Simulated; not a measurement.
# A Hubbard U under G0W0: CeO2 (Fm-3m)

Aim: G0W0 for CeO2 (Fm-3m) as the U on Ce f of the start is raised.

Program: an electronic-structure code. Level of theory: G0W0 on a series of starts, plane waves, PAW. Results are calculated unless marked as measured.

**What was measured.**

- Gap 3.54 ± 0.63 eV: direct optical gap from Tauc plot; spectroscopic ellipsometry; film (polycrystalline ALD film, about 24 nm, on Si, about 22% Ce3+) on Si (“Structural, Chemical and Optical Properties of Cerium Dioxide Film Prepared by Atomic Layer Deposition on TiN and Si Substrates”, 2017, arxiv:1705.04071).

- Gap 3.05 ± 0.22 eV: indirect optical gap from Tauc plot; spectroscopic ellipsometry; film (polycrystalline ALD film, about 24 nm, on TiN, about 18% Ce3+) on TiN (“Structural, Chemical and Optical Properties of Cerium Dioxide Film Prepared by Atomic Layer Deposition on TiN and Si Substrates”, 2017, arxiv:1705.04071).

- Gap 3.25 ± 0.05 eV: O 2p to Ce 4f charge-transfer optical gap from Tauc plot; diffuse reflectance, Tauc plot; powder (“Strengths of covalent bonds in LnO2 determined from O K-edge XANES spectra using a Hubbard model”, 2023, pmc:10646950).

- Gap 3.27 eV: optical gap from UV-vis absorption, direct-gap analysis; UV-vis absorption; powder (synthesised powder, particles about 50-200 nm) (“Observation of Fast Low‐Temperature Oxygen Ion Conduction in CeO2/β"‐Al2O3 Heterostructure”, 2024, pmc:11425223).

- Gap 3.63 ± 0.18 eV: direct optical gap from Tauc plot; spectroscopic ellipsometry; film (polycrystalline ALD film, about 24 nm, on TiN, about 18% Ce3+) on TiN (“Structural, Chemical and Optical Properties of Cerium Dioxide Film Prepared by Atomic Layer Deposition on TiN and Si Substrates”, 2017, arxiv:1705.04071).

In doubt: the elements are of a kind flagged for part-filled d or f shells, though by formal charges that shell is empty here, so the flag may not apply.

## (1) Starting point

It takes space group Fm-3m (No. 225, cubic). Conventional cell: a = 5.407 Å, b = 5.407 Å, c = 5.407 Å, α = 90.00°, β = 90.00°, γ = 90.00°. Nearest to Ce lie 8 O at 2.34 Å. O has 4 Ce at 2.34 Å nearest. Farther neighbours and most contacts between anions are not listed.

The cell and positions come from the Crystallography Open Database and are kept as given unless a step says otherwise. Spin-orbit coupling is left out unless a step names it.

## (2) Start PBE

Now the one-shot GW correction: screening in the RPA, then the self-energy of the levels asked for. This step takes PAW set soft_1 files.

This step: G0W0 on PBE, plane waves, PAW; PAW set soft_1.

Contents of input.yaml:

```yaml
crystal:
  lattice:
    - [0.0, 2.70365, 2.70365]
    - [2.70365, 0.0, 2.70365]
    - [2.70365, 2.70365, 0.0]
  atoms:
    - { symbol: Ce, position: [0.0, 0.0, 0.0] }
    - { symbol: O, position: [0.25, 0.25, 0.25] }
    - { symbol: O, position: [0.75, 0.75, 0.75] }
kpoints:
  mp_grid: { grid: [6, 6, 6] }
hamiltonian:
  xc: pbe
  pseudopotentials: { kind: paw, paw: { folder: soft_1 } }
scf:
  occupations: { method: fixed }
gw:
  n_empty_bands: 164
  ecut_chi: 150.0
  qp_bands: [v2, c2]
  qp_kpoints: band_edges
  screening: { model: contour_deformation }
```

Run with:

```sh
> dft run input.yaml --threads 3 --pin off --max-ram 92160MiB --backend cuda --events-out ev --progress --plain --runs-dir out --devices 1 --max-vram 13GiB
```

Numbers of over 12 decimals in the logs are rounded to 6 here.

What it wrote:

```text
GPUs: using 1 of 1 available (devices: 1).
Engine: dft, x86_64-unknown-linux-gnu
Pseudopotentials: kind: paw
Pseudopotential: Ce, paw, valence charge 12, recommended cutoff 420 eV (normal), soft_1/Ce.paw
Pseudopotential: O, paw, valence charge 6, recommended cutoff 420 eV (normal), soft_1/O.paw
Functional definition: PBE
  parameter kappa = 0.804
  parameter beta = 0.066725
  exchange = pbe_x(kappa = kappa, mu = beta*pi^2/3)
  correlation = pbe_c(beta = beta)
device memory: the entry about to start is reckoned to put 0.5 GiB on a device that reports 34.4 GiB free (of which the cap on the GPU budget leaves the run 13.0 GiB)
GPU FFT provider: cuFFT
GPU libraries: cuBLAS 13.8.2, cuFFT 12.4.0, cuSOLVER 12.3.4
Crystal: 3 atoms, lattice volume = 39.526 Å³
Basis set: ecut = 420 eV, 749 PW (Γ)
Bands: 16, of which v1, the nominal top of the filled ones, is band 12 counted from 1 (11 counted from 0)
Symmetry: 48 space group operations
Space group: Fm-3m (ITA 225), of the structure as read, at distance tolerance 3.4e-5 Å
k-points: 16 of 216
Non-local potential: Ce, projectors of the file, l = 0: 3, l = 1: 2, l = 2: 2, l = 3: 3
Non-local potential: O, projectors of the file, l = 0: 2, l = 1: 2, l = 2: 1
PAW form: soft (Blöchl's): semilocal exchange-correlation on the pseudo side does not see the compensation charge
PAW one-centre angular grid: Ce, 590 points (default); XC on 64 Gauss nodes
PAW one-centre angular grid: O, 110 points (default); XC on 64 Gauss nodes
Initial density: superposition of atomic densities (chi_scale 0.1, normalization cell, long waves kept (reshape's long-wave potential 0.00 eV rms))
Initial wavefunctions: pseudopotential atomic-orbital guess
GPU buffer pool allocated for 19683 grid points (all kernels)
GPU transforms: local potential and band sums: pruned to the plane-wave sphere, on 25×25×25
Functional: x = pbe(κ = 0.804, μ = 0.219515), c = pbe(β = 0.066725)
SCF iter   1: F=—  HF=-7716.061747 eV  |F-HF|=—  |Δ(HF+E_count)|=         —  Δρ=4.82e-2  dr2=6.40e-1  ethr=3.10e-3  ⟨swp⟩=4.0  Hψ=1022  notcnv=0  defer=17
preconditioner: auto → none  [insulator: Δε(μ)=2.178 eV  Ē_g=10.308 eV  n_scr=14 (ndim 8)  ℏωp=27.7 eV  f_vac=0.000  ε∞_Penn≈8.2]
SCF iter   2: F=—  HF=-7715.994605 eV  |F-HF|=—  |Δ(HF+E_count)|=   6.71e-2  Δρ=2.18e-2  dr2=1.40e-1  ethr=2.67e-3  ⟨swp⟩=2.8  Hψ=480  notcnv=0  defer=9
SCF iter   3: F=—  HF=-7716.029597 eV  |F-HF|=—  |Δ(HF+E_count)|=   3.50e-2  Δρ=1.48e-2  dr2=1.07e-1  ethr=5.82e-4  ⟨swp⟩=2.9  Hψ=450  notcnv=0  defer=8
SCF iter   4: F=—  HF=-7716.016413 eV  |F-HF|=—  |Δ(HF+E_count)|=   1.32e-2  Δρ=4.37e-3  dr2=6.33e-3  ethr=4.44e-4  ⟨swp⟩=2.6  Hψ=404  notcnv=0  defer=11
SCF iter   5: F=—  HF=-7716.016399 eV  |F-HF|=—  |Δ(HF+E_count)|=   1.42e-5  Δρ=7.95e-4  dr2=9.74e-5  ethr=2.64e-5  ⟨swp⟩=2.5  Hψ=371  notcnv=0  defer=26
SCF iter   6: F=—  HF=-7716.016493 eV  |F-HF|=—  |Δ(HF+E_count)|=   9.42e-5  Δρ=2.08e-4  dr2=1.55e-5  ethr=4.06e-7  ⟨swp⟩=2.0  Hψ=416  notcnv=0  defer=27
SCF iter   7: F=—  HF=-7716.016495 eV  |F-HF|=—  |Δ(HF+E_count)|=   1.99e-6  Δρ=3.05e-5  dr2=3.41e-7  ethr=6.44e-8  ⟨swp⟩=2.0  Hψ=328  notcnv=0  defer=27
SCF iter   8: F=-7716.016495 eV  HF=-7716.016495 eV  |F-HF|=2.28e-8  |Δ(HF+E_count)|=   1.15e-7  Δρ=7.72e-6  dr2=3.03e-8  ethr=4.17e-10  ⟨swp⟩=5.8  Hψ=998  notcnv=0
SCF 1 converged in 8 iterations: F = -7716.016495 eV  dr2 = 3.03e-8
[...]
device memory: the entry about to start is reckoned to put 0.5 GiB on a device that reports 32.4 GiB free (of which the cap on the GPU budget leaves the run 13.0 GiB)
NSCF: frozen V_eff on 16 k-points, pencils in batches of 32, up to order 64
[...]
device memory: the entry about to start is reckoned to put 2.3 GiB on a device that reports 32.5 GiB free (of which the cap on the GPU budget leaves the run 13.0 GiB)
NSCF: frozen V_eff on 16 k-points
G₀W₀ screening: q 1/16
[... further progress lines ...]
[...]
--- Band table (eV; the first three rows and the last of 16) ---
  k-point 0: bands = [... 8 lower, 6.9568, 10.2227, 10.2227, 10.2227, 13.1432, 13.1432, 13.1432, 13.3961]
  k-point 1: bands = [... 8 lower, 7.6312, 9.9982, 10.1314, 10.1314, 13.1149, 13.1149, 13.1456, 13.4282]
  k-point 2: bands = [... 8 lower, 8.9174, 9.7371, 10.0317, 10.0317, 13.0370, 13.0370, 13.0886, 13.1504]
  k-point 15: bands = [... 8 lower, 9.7130, 9.8897, 10.0783, 10.1820, 12.9046, 12.9851, 12.9950, 13.1496]
--- G₀W₀: contour deformation, 7 samples at zero and on the imaginary axis and 1 off it, 216 q-points, 164 empty bands' worth ---
  eigenvalues of the whole cell's RPA ε∞ on this k-mesh (on a slab, of 1 + 4πα/V) = 7.6052, 7.6052, 7.6052; static W/v taken at q = 0 is 0.131489
  gw.qp_kpoints: band_edges: 16 of 16 stored k-points solved, in 1 pass; an edge of the gap read off the rows below is read off those points alone
  `?` marks the rows in doubt; gw_qp.tsv's column doubts and the gw_qp event give each row's grounds
    ik  band        ε_KS         Σx   Σc(E_QP)       V_xc       Z   E_QP_lin       E_QP  E_QP is
     0    11     10.2227   -25.9571     3.2644   -22.8741  0.6739    10.4032    10.4041  root
     0    12     10.2227   -25.9571     3.2644   -22.8741  0.6739    10.4032    10.4041  root
     0    13     13.1432   -23.6621   -13.1501   -38.5726  0.5466    15.2468    14.9035  root ?
     0    14     13.1432   -23.6621   -13.1501   -38.5726  0.5466    15.2468    14.9035  root ?
     1    11     10.1314   -25.6074     3.4945   -22.2117  0.6756    10.2299    10.2301  root
     1    12     10.1314   -25.6074     3.4945   -22.2117  0.6756    10.2299    10.2301  root
     1    13     13.1149   -23.5377   -12.9668   -38.2693  0.5502    15.2135    14.8797  root ?
     1    14     13.1149   -23.5377   -12.9668   -38.2693  0.5502    15.2135    14.8797  root ?
     2    11     10.0317   -25.5288     3.6689   -21.9068  0.6767    10.0785    10.0786  root
     2    12     10.0317   -25.5288     3.6689   -21.9068  0.6767    10.0785    10.0786  root
     2    13     13.0370   -23.5552   -12.6628   -38.0059  0.5564    15.1474    14.8249  root ?
     2    14     13.0370   -23.5552   -12.6628   -38.0059  0.5564    15.1474    14.8249  root ?
     3    11     10.0479   -25.9106     3.5909   -22.4116  0.6764    10.1395    10.1397  root
     3    12     10.0479   -25.9106     3.5909   -22.4116  0.6764    10.1395    10.1397  root
     3    13     12.8147   -23.1984   -11.6161   -36.6457  0.5784    14.9246    14.6458  root ?
     3    14     13.0016   -23.6853   -12.5971   -38.0850  0.5578    15.1266    14.8042  root ?
     4    11     10.4210   -26.1407     3.2459   -23.0754  0.6780    10.6009    10.6017  root
     4    12     10.4210   -26.1407     3.2459   -23.0754  0.6780    10.6009    10.6017  root
     4    13     13.0563   -23.3855   -12.8685   -38.0395  0.5543    15.1690    14.8418  root ?
     4    14     13.1588   -23.6386   -13.0700   -38.4581  0.5468    15.2483    14.9083  root ?
     5    11     10.4179   -26.0729     3.4291   -22.7677  0.6810    10.5414    10.5418  root
     5    12     10.4535   -25.9414     3.6807   -22.3126  0.6833    10.5053    10.5054  root
     5    13     12.9849   -23.3491   -12.6096   -37.7639  0.5599    15.1073    14.7901  root ?
     5    14     13.0900   -23.6254   -12.5575   -37.9421  0.5551    15.1697    14.8493  root ?
     6    11     10.1013   -25.8608     3.6804   -22.2400  0.6786    10.1608    10.1610  root
     6    12     10.4960   -25.8666     4.0958   -21.7102  0.6879    10.4353    10.4354  root
     6    13     12.8741   -23.2485   -11.7270   -36.7837  0.5742    14.9648    14.6823  root ?
     6    14     12.9809   -23.6276   -12.5358   -37.9711  0.5595    15.1078    14.7886  root ?
[...]
13    12     10.7325   -26.2843     3.7530   -22.5699  0.6889    10.7710    10.7711  root
[...]
13    14     13.0494   -23.6253   -12.5650   -37.9680  0.5565    15.1471    14.8271  root ?
    14    11      9.9870   -26.2997     3.7934   -22.6067  0.6748    10.0871    10.0874  root
    14    12     10.5871   -25.8841     4.2384   -21.5474  0.6906    10.4886    10.4888  root
    14    13     12.8772   -23.2100   -11.8116   -36.8264  0.5727    14.9662    14.6819  root ?
    14    14     13.0002   -23.7346   -12.4909   -38.0245  0.5588    15.1185    14.7992  root ?
    15    11     10.0783   -26.0712     4.0769   -22.0263  0.6745    10.1103    10.1104  root
    15    12     10.1820   -26.0898     4.0708   -22.0479  0.6763    10.2108    10.2108  root
    15    13     12.9046   -23.3733   -11.9466   -37.1234  0.5694    15.0001    14.7080  root ?
    15    14     12.9851   -23.8133   -12.4033   -38.0180  0.5598    15.1041    14.7865  root ?
[key lines of the parts left out:]
SCF converged after 8 iterations
Free energy (F): -7716.016495 eV
Fermi energy:    10.732522 eV
```

Wall time 16 s (1 × NVIDIA H100 80GB HBM3 (shared by 6 runs) with 3 threads of AMD EPYC 7R13 (Zen 3), shared host); peak memory 1.1 GiB; 25 s of CPU time.

Numbers from this step:

| Quantity | Value |
| --- | --- |
| bands summed | 176 |
| RPA ε∞ on this mesh (eigenvalues) | 7.605, 7.605, 7.605 |
| plane waves in the screening matrix | 169 |
| q-points in the mesh | 216 |
| G0W0 gap on the mesh | 3.858 eV |
| k of the valence top | 0, 0.1667, -0.1667 |
| k of the conduction bottom | 0, 0, -0.5 |
| starting gap on the mesh | 2.082 eV |
| Z at the valence top | 0.6819 |
| Z at the conduction bottom | 0.5784 |
| least direct G0W0 gap on the computed points | 3.948 eV |

The gap on the mesh goes from 2.08 eV to 3.86 eV, a correction of +1.78 eV, though a band edge has moved to another state. The program marks an edge row as in doubt.

## (3) Start PBE+U(Ce-f,4)

A Hubbard term shifts the chosen shell in the start, and with it the screening and the orbitals.

This step: G0W0 on PBE+U, plane waves, PAW; PAW set soft_1.

Edit input.yaml of step 2 so:

```diff
@@ -13,2 +13,5 @@
   xc: pbe
+  hubbard:
+    projectors: ortho-atomic
+    sites: [{ species: Ce, l: f, u_eff: 4.0 }]
   pseudopotentials: { kind: paw, paw: { folder: soft_1 } }
```

What it wrote:

```text
GPUs: using 1 of 1 available (devices: 1).
[...]
GPU FFT provider: cuFFT
GPU libraries: cuBLAS 13.8.2, cuFFT 12.4.0, cuSOLVER 12.3.4
Crystal: 3 atoms, lattice volume = 39.526 Å³
Basis set: ecut = 420 eV, 749 PW (Γ)
Bands: 16, of which v1, the nominal top of the filled ones, is band 12 counted from 1 (11 counted from 0)
Symmetry: 48 space group operations
[...]
k-points: 16 of 216
[...]
GPU buffer pool allocated for 19683 grid points (all kernels)
[...]
SCF iter   1: F=—  HF=-7714.680956 eV  |F-HF|=—  |Δ(HF+E_count)|=         —  Δρ=7.87e-2  dr2=1.99e0  ethr=3.10e-3  ⟨swp⟩=4.0  Hψ=1045  notcnv=0  defer=12
[...]
SCF iter  11: F=-7714.331183 eV  HF=-7714.331183 eV  |F-HF|=8.05e-10  |Δ(HF+E_count)|=   1.62e-8  Δρ=1.68e-6  dr2=1.12e-9  ethr=4.17e-10  ⟨swp⟩=5.3  Hψ=984  notcnv=0
SCF 1 converged in 11 iterations: F = -7714.331183 eV  dr2 = 1.12e-9
[...]
3    11     10.3733   -25.8417     3.9904   -21.5755  0.6974    10.0954    10.0975  root
     3    12     10.3733   -25.8417     3.9904   -21.5755  0.6974    10.0954    10.0975  root
     3    13     13.3551   -23.5142   -10.8662   -35.6240  0.5799    14.6970    14.5986  root ?
     3    14     13.6017   -23.8120   -11.8055   -36.8324  0.5585    14.9246    14.8166  root ?
[...]
14    11     10.2653   -26.3845     3.9049   -22.3110  0.6911    10.0960    10.0967  root
    14    12     10.8020   -25.8850     4.3747   -21.2444  0.7072    10.5343    10.5361  root
    14    13     13.4331   -23.3104   -11.1244   -35.6475  0.5738    14.7435    14.6457  root ?
    14    14     13.5782   -23.8826   -11.6982   -36.8014  0.5597    14.9070    14.7987  root ?
    15    11     10.3047   -25.4766     4.5563   -20.6422  0.6960    10.0243    10.0266  root
    15    12     10.4696   -26.7616     3.6634   -23.0108  0.6890    10.3820    10.3822  root
    15    13     13.4627   -23.4469   -11.2502   -35.9106  0.5705    14.7760    14.6760  root ?
    15    14     13.5522   -23.9250   -11.6575   -36.8066  0.5604    14.8844    14.7762  root ?
[key lines of the parts left out:]
SCF converged after 11 iterations
Free energy (F): -7714.331183 eV
Fermi energy:    10.996026 eV
```

Wall time 24 s (1 × NVIDIA H100 80GB HBM3 (shared by 6 runs) with 3 threads); peak memory 1.1 GiB.

This step gave:

```
bands summed                                 : 176
RPA ε∞ on this mesh (eigenvalues)            : 6.556, 6.556, 6.556
plane waves in the screening matrix          : 169
q-points in the mesh                         : 216
G0W0 gap on the mesh                         : 3.822 eV
k of the valence top                         : 0.1667, 0.3333, -0.5
k of the conduction bottom                   : 0, 0, -0.5
starting gap on the mesh                     : 2.359 eV
Z at the valence top                         : 0.7070
Z at the conduction bottom                   : 0.5799
least direct G0W0 gap on the computed points : 3.924 eV
```

Against the run with 6×6×6 mesh, 164 empty bands, screening to 150 eV, PAW set soft_1 files on PBE, the gap moves by −0.04 eV, while the start moved by +0.28 eV.

(Continued in part 2 of 2.)

[Paths, hosts, dates, memory and timing lines, banners, echoed tables and standing remarks are left out of the program output.]

[Logs are printed without paths, hosts, clocks, repeated set-up lines and the standing remarks that a program may print on its own settings, such as how far it seeks lower states.]

[Runs of the session that timed out or met a known fault of the program may be left out.]

[Cells called generated may have been cut or substituted from an entry of the Crystallography Open Database or the Materials Project.]

[Hosts, paths, dates, database ids (printed as entryN), source tags and the programs' standing remarks are cut or masked in the printed files.]
